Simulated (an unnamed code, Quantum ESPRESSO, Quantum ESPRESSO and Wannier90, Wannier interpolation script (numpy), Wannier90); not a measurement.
**YHg: spin Hall conductivity from Wannier functions**

Aim: the intrinsic spin Hall conductivity of YHg and its change with filling.

Program: Quantum ESPRESSO and Wannier90. Level of theory: PBE, plane waves, spinors with spin–orbit coupling; Wannier interpolation. Results are calculated unless marked as measured.

Most raw output is cut from this account.

### 1. The starting structure

The structure is cubic, space group Pm-3m (No. 221). The conventional cell has a = 3.680 Å, b = 3.680 Å, c = 3.680 Å, α = 90.00°, β = 90.00°, γ = 90.00°. Nearest to Y lie 8 Hg at 3.19 Å. Hg has 8 Y at 3.19 Å nearest. Farther neighbours are not listed.

The cell is taken from the Crystallography Open Database. 

### 2. Self-consistent run

A spin Hall current needs spin–orbit coupling here, so the states are spinors from the start. The run fixes the density and the energy scale for the windows of the Wannier step.

File scf.in:

```
&control
  calculation = 'scf', prefix = 'w', outdir = './tmp', pseudo_dir = './pseudo'
/
&system
  ibrav = 0, nat = 2, ntyp = 2
  ecutwfc = 61
  occupations = 'smearing', smearing = 'fd', degauss = 0.003675
  nbnd = 55
  noncolin = .true., lspinorb = .true.
/
&electrons
  conv_thr = 1e-09, mixing_beta = 0.4, mixing_mode = 'plain', electron_maxstep = 100
/
CELL_PARAMETERS angstrom
 3.68000000 0.00000000 0.00000000
 0.00000000 3.68000000 0.00000000
 0.00000000 0.00000000 3.68000000
ATOMIC_SPECIES
 Y 1.0 Y.upf
 Hg 1.0 Hg.upf
ATOMIC_POSITIONS crystal
 Y 0.50000000 0.50000000 0.50000000
 Hg 0.00000000 0.00000000 0.00000000
K_POINTS automatic
 6 6 6 0 0 0
```

The run is started by

```
$ OMP_NUM_THREADS=1 mpirun -n 2 pw.x -nk 2 -in scf.in > scf.out
```

It took 49 s on 2 MPI ranks of Arm Neoverse V1, shared host.

Read from the output:

```yaml
fermi_energy: 14.10 eV
```

The run, held to time reversal, converged; its Fermi energy lies at 14.10 eV on this program's zero.

### 3. Reference path

A path that lies mostly off the mesh serves as the test of the interpolation.

File bands.in:

```
&control
  calculation = 'bands', prefix = 'w', outdir = './tmp', pseudo_dir = './pseudo', verbosity = 'low'
/
&system
  ibrav = 0, nat = 2, ntyp = 2
  ecutwfc = 61
  occupations = 'smearing', smearing = 'fd', degauss = 0.003675
  nbnd = 55
  noncolin = .true., lspinorb = .true.
/
&electrons
  conv_thr = 1e-09, mixing_beta = 0.4, mixing_mode = 'plain', electron_maxstep = 100, diago_full_acc = .true.
/
CELL_PARAMETERS angstrom
 3.68000000 0.00000000 0.00000000
 0.00000000 3.68000000 0.00000000
 0.00000000 0.00000000 3.68000000
ATOMIC_SPECIES
 Y 1.0 Y.upf
 Hg 1.0 Hg.upf
ATOMIC_POSITIONS crystal
 Y 0.50000000 0.50000000 0.50000000
 Hg 0.00000000 0.00000000 0.00000000
K_POINTS crystal_b
6
 0.00000000 0.00000000 0.00000000 10
 0.00000000 0.50000000 0.00000000 10
 0.50000000 0.50000000 0.00000000 10
 0.00000000 0.00000000 0.00000000 10
 0.50000000 0.50000000 0.50000000 10
 0.00000000 0.50000000 0.00000000 10
```

The run is started by

```
$ OMP_NUM_THREADS=1 mpirun -n 2 pw.x -nk 2 -in bands.in > bands.out
```

The job ended after 86 s (2 MPI ranks).

### 4. States on the Wannier mesh

This interface needs every point of a uniform mesh, without symmetry, and many empty states for the outer window.

File nscf.in:

```
&control
  calculation = 'nscf', prefix = 'w', outdir = './tmp', pseudo_dir = './pseudo', verbosity = 'low'
/
&system
  ibrav = 0, nat = 2, ntyp = 2
  ecutwfc = 61
  occupations = 'smearing', smearing = 'fd', degauss = 0.003675
  nbnd = 90
  noncolin = .true., lspinorb = .true.
  nosym = .true., noinv = .true.
/
&electrons
  conv_thr = 1e-09, mixing_beta = 0.4, mixing_mode = 'plain', electron_maxstep = 100, diago_full_acc = .true.
/
CELL_PARAMETERS angstrom
 3.68000000 0.00000000 0.00000000
 0.00000000 3.68000000 0.00000000
 0.00000000 0.00000000 3.68000000
ATOMIC_SPECIES
 Y 1.0 Y.upf
 Hg 1.0 Hg.upf
ATOMIC_POSITIONS crystal
 Y 0.50000000 0.50000000 0.50000000
 Hg 0.00000000 0.00000000 0.00000000
K_POINTS crystal
64
 0.0000000000 0.0000000000 0.0000000000 0.01562500
 0.0000000000 0.0000000000 0.2500000000 0.01562500
 0.0000000000 0.0000000000 0.5000000000 0.01562500
 ... (the rest of the uniform mesh)
```

The run is started by

```
$ OMP_NUM_THREADS=1 mpirun -n 2 pw.x -nk 2 -in nscf.in > nscf.out
```

The job ended after 3.7 min (2 MPI ranks).

### 5. The interface to Wannier90

Overlaps between neighbouring points give spreads and the position operator; the spin matrices serve the spin current.

File pw2wan.in:

```
&inputpp
  outdir = './tmp', prefix = 'w', seedname = 'w'
  write_mmn = .true., write_amn = .true., write_spn = .true., spn_formatted = .true.
/
```

The run is started by

```
$ OMP_NUM_THREADS=1 mpirun -n 2 pw2wannier90.x -in pw2wan.in > pw2wannier90.out
```

The job ended after 49 s (2 MPI ranks).

### 6. Wannier90

The subspace is chosen for smoothness across the zone with the frozen states kept; with no localisation steps the functions are the projections of the trial orbitals on that subspace.

File w.win:

```
num_wann = 36
num_bands = 74
exclude_bands = 1-16
dis_win_max = 43.76
dis_froz_max = 17.1
dis_num_iter = 100
dis_conv_tol = 1e-7
dis_mix_ratio = 0.8
num_iter = 0
conv_tol = 1e-6
conv_window = 4
num_print_cycles = 50
guiding_centres = true
spinors = true
spn_formatted = true
write_u_matrices = true
begin projections
f=0.500000,0.500000,0.500000:s;p;d
f=0.000000,0.000000,0.000000:s;p;d
end projections
begin unit_cell_cart
ang
 3.68000000 0.00000000 0.00000000
 0.00000000 3.68000000 0.00000000
 0.00000000 0.00000000 3.68000000
end unit_cell_cart
begin atoms_frac
Y 0.50000000 0.50000000 0.50000000
Hg 0.00000000 0.00000000 0.00000000
end atoms_frac
mp_grid = 4 4 4
begin kpoints
 0.0000000000 0.0000000000 0.0000000000
 0.0000000000 0.0000000000 0.2500000000
 0.0000000000 0.0000000000 0.5000000000
 ... (the rest of the uniform mesh)
end kpoints
```

The run is started by

```
$ OMP_NUM_THREADS=1 mpirun -n 2 wannier90.x w > wannier90.out
```

This step gave:

| Quantity | Value |
| --- | --- |
| gauge-invariant spread | 37.18 Å² |
| diagonal spread | 9.30e-4 Å² |
| off-diagonal spread | 26.50 Å² |
| total spread | 63.68 Å² |

### 7. Check of the interpolation

Before any sum the model is held against the path.

File w.win:

```
(the same file with)
geninterp = true
```

The run is started by

```
$ OMP_NUM_THREADS=1 postw90.x w > geninterp.out
```

Wannier model against the run's bands. The electronic bands at the labelled points (eV, zero at the Fermi level; # counts the bands kept):

```
  point     #3     #4     #5     #6     #7     #8    #9   #10
      Γ   0.24   0.24   0.24   0.24   3.75   3.75  3.75  3.75
halfway  -0.83  -0.83   0.11   0.11   1.60   1.60  1.98  1.98
      X  -3.69  -3.69  -0.03  -0.03   0.82   0.82  1.14  1.14
halfway  -2.52  -2.52   0.33   0.33   0.63   0.63  1.79  1.79
      M  -0.90  -0.90  -0.37  -0.37   0.52   0.52  2.82  2.82
halfway  -0.83  -0.83  -0.10  -0.10   0.91   0.91  1.88  1.88
      Γ   0.24   0.24   0.24   0.24   3.75   3.75  3.75  3.75
halfway  -0.48  -0.48  -0.07  -0.07   0.70   0.70  1.84  1.84
      R  -1.90  -1.90  -1.83  -1.83  -1.83  -1.83  4.84  4.84
halfway  -2.02  -2.02  -0.52  -0.52   1.50   1.50  2.54  2.54
      X  -3.69  -3.69  -0.03  -0.03   0.82   0.82  1.14  1.14
```

The same for DFT:

```
point     #3     #4     #5     #6     #7     #8    #9   #10
    Γ   0.24   0.24   0.24   0.24   3.35   3.35  3.73  3.73
    X  -3.69  -3.69  -0.03  -0.03   0.82   0.82  1.14  1.14
    M  -0.90  -0.90  -0.37  -0.37   0.52   0.52  2.82  2.82
    Γ   0.24   0.24   0.24   0.24   3.35   3.35  3.73  3.73
    R  -1.90  -1.90  -1.83  -1.83  -1.83  -1.83  4.84  4.84
    X  -3.69  -3.69  -0.03  -0.03   0.82   0.82  1.14  1.14
```

This step gave:

```yaml
miss_along_the_path_near_the_fermi_energy_r_m_s: 0.027 eV
miss_along_the_path_near_the_fermi_energy_largest: 0.0976 eV
```

### 8. Sums over the zone

The spin Berry curvature peaks sharply where spin–orbit coupling splits states near the Fermi energy, so the sum is repeated on finer meshes, and a temperature smooths the occupation step.

A script takes Wannier90's subspace and gauge as they are, with no iterations of its own, and reads the exact spin matrices. Pairs of states closer than 0.02 eV are damped in the spin and orbital sums (the key broadening serves the optics alone). Meshes are rounded to multiples of the Wannier mesh, and the results are averaged over the point group, which imposes its zeros and equalities. 

File berry.in:

```
seed = w
model = wannier90
reduce_mesh = true
fermi_energy = 14.10051
temperature = 100
threads = 2
electrons = 15
meshes = 20 20 20  44 44 44  68 68 68
outer_window = 5.33 43.76
frozen_window = 5.33 17.1
broadening = 0.05
```

The run is started by

```
$ python berry.py berry.in
```

Run time: 37 s. Hardware: 2 threads; peak memory 0.36 GiB.

Counting electrons on the dense mesh moves the Fermi energy by -23 meV from the typed one; the mesh and smearing of the self-consistent run and the miss of the model all enter. All sums of the script use the moved value.

The model follows the run's bands within 1.5 eV of the Fermi energy to 27 meV r.m.s. and 98 meV at worst, inside the 50 and 400 meV that were set as limits.

On the meshes from coarse to fine the spin Hall component z:xy at 100 K reads 217, 222 and 223 (hbar/e) S/cm. The last step changes it by under 1 %, so at the Fermi energy the sum has settled for this model.

T = 100 K, mesh [68, 68, 68]. Table of spin Hall conductivity, z:xy = x:yz = y:zx by shift of the Fermi energy, zero at the neutral filling:

```
shift of the Fermi energy (eV)  spin Hall conductivity, z:xy = x:yz = y:zx ((hbar/e) S/cm)
                         -1.50                                                        -7.8
                         -1.40                                                       -33.9
                         -1.30                                                       -71.6
                         -1.20                                                        -106
                         -1.10                                                        -120
                         -1.00                                                        -121
                         -0.90                                                        -102
                         -0.80                                                       -60.6
                         -0.65                                                        14.8
                         -0.55                                                        73.6
                         -0.45                                                         153
                         -0.35                                                         219
                         -0.25                                                         236
                         -0.15                                                         241
                         -0.05                                                         232
                          0.00                                                         223
                          0.05                                                         206
                          0.15                                                         153
                          0.25                                                        44.9
                          0.35                                                        28.1
                          0.45                                                        74.7
                          0.55                                                         199
                          0.65                                                        34.4
                          0.80                                                       -53.7
                          0.90                                                        -164
                          1.00                                                        -235
                          1.10                                                        -282
                          1.20                                                        -305
                          1.30                                                        -303
                          1.40                                                        -480
                          1.50                                                        -380
```

Lorentzian half width 0.05 eV; sound only where both levels lie in the frozen window. Table of interband conductivity, Re xx = Re yy = Re zz by photon energy:

```
photon energy (eV)  interband conductivity, Re xx = Re yy = Re zz (S/cm)
            0.0000                                                   394
            0.2500                                                  2009
            0.5000                                                  1781
            0.7500                                                  1286
            1.0000                                                  2642
            1.2500                                                  3223
            1.5000                                                  3357
            1.7500                                                  3979
            2.0000                                                  4310
            2.2500                                                  5237
            2.5000                                                  5257
            2.7500                                                  4977
            3.0000                                                  4669
            3.2500                                                  5266
            3.5000                                                  4136
            3.7500                                                  3765
            4.0000                                                  3086
            4.2500                                                  3152
            4.5000                                                  3837
            4.7500                                                  4089
            5.0000                                                  4636
            5.2500                                                  4656
            5.5000                                                  4590
            5.7500                                                  5868
            6.0000                                                  4555
```

### 9. Spin Hall conductivity by postw90

postw90 gives one component by its own formula, as a check of size and sign.

File w.win:

```
(the same file with)
berry = true
berry_task = shc
shc_method = qiao
berry_kmesh = 12 12 12
shc_alpha = 1
shc_beta = 2
shc_gamma = 3
kubo_adpt_smr = false
kubo_smr_fixed_en_width = 0.05
fermi_energy_min = 13.1005
fermi_energy_max = 15.1005
fermi_energy_step = 0.1
```

The run is started by

```
$ OMP_NUM_THREADS=1 mpirun -n 2 postw90.x w > shc.out
```

T = 0 K, mesh [12, 12, 12]. Table of spin Hall conductivity, z:xy by shift of the Fermi energy, zero at the Fermi energy typed for the model:

```
shift of the Fermi energy (eV)  spin Hall conductivity, z:xy ((hbar/e) S/cm)
                        -1.000                                          -126
                        -0.900                                          -128
                        -0.800                                         -58.1
                        -0.700                                         -15.3
                        -0.600                                            24
                        -0.500                                          49.9
                        -0.400                                           268
                        -0.300                                           255
                        -0.200                                           263
                        -0.100                                          28.9
                         0.000                                           193
                         0.100                                           240
                         0.200                                          17.1
                         0.300                                         -14.6
                         0.400                                          24.1
                         0.500                                           238
                         0.600                                          12.5
                         0.700                                         -30.3
                         0.800                                         -96.8
                         0.900                                          -179
                         1.000                                          -276
```

The scan is centred on the Fermi energy typed for the model. At zero temperature and on this coarse mesh it is a rough check: at zero shift it gives 193, and the dense sum at 100 K gave 223 for this component, at a Fermi energy moved by -23 meV. The two also damp close pairs of states differently (0.05 and 0.02 eV), which matters where spin–orbit splittings are that small.

### 10. Size in conductance quanta

The volume an atom is 24.92 Å³, and its cube root, d = 2.92 Å, serves as a length scale. One conductance quantum over that length gives (e²/h)/d = 3.874×10⁻⁵ S / 2.92×10⁻⁸ cm = 1327 S/cm. The computed 223 (ħ/e) × S/cm is 0.17 of that. For a sample with a resistivity of 50 μΩ cm (σ = 2×10⁴ S/cm, a value assumed for the example) the spin Hall angle, θ = (2e/ħ) σ_s/σ, would be 2 × 223/20000 = 2.2 %; authors who leave out the factor 2 quote half of that.

### 11. Summary of results

- spin Hall conductivity z:xy (spin:current,field) at 100 K: 223 (hbar/e) S/cm
- Wannier functions: 36, miss along the path 27 meV r.m.s. near the Fermi energy

In words: The spin Hall conductivity z:xy is 223 (hbar/e) S/cm. Within ±1.0 eV this spin Hall component is largest in size, about 241, with the Fermi energy shifted by -0.15 eV, and it changes sign in that range; away from zero shift the mesh wasn't checked. Only the intrinsic part is computed; wherever there are carriers, scattering adds side-jump and skew parts of either sign.

[Logs and program files are shortened in this print: banners, set-up blocks, solver, clock and traceback lines can be left out without a mark of their own.]

[Logs are printed without paths, hosts, clocks, repeated set-up lines and the standing remarks that a program may print on its own settings, such as how far it seeks lower states.]

[Hosts, paths, dates, database ids (printed as entryN), source tags and the programs' standing remarks are cut or masked in the printed files.]

[Where a cell is said to come from a database of computed structures, the database is the Materials Project.]

[Lattice constants of own cells that a recipe calls measured were typed without a cited source.]

[This study's Quantum ESPRESSO runs used version 7.5.]
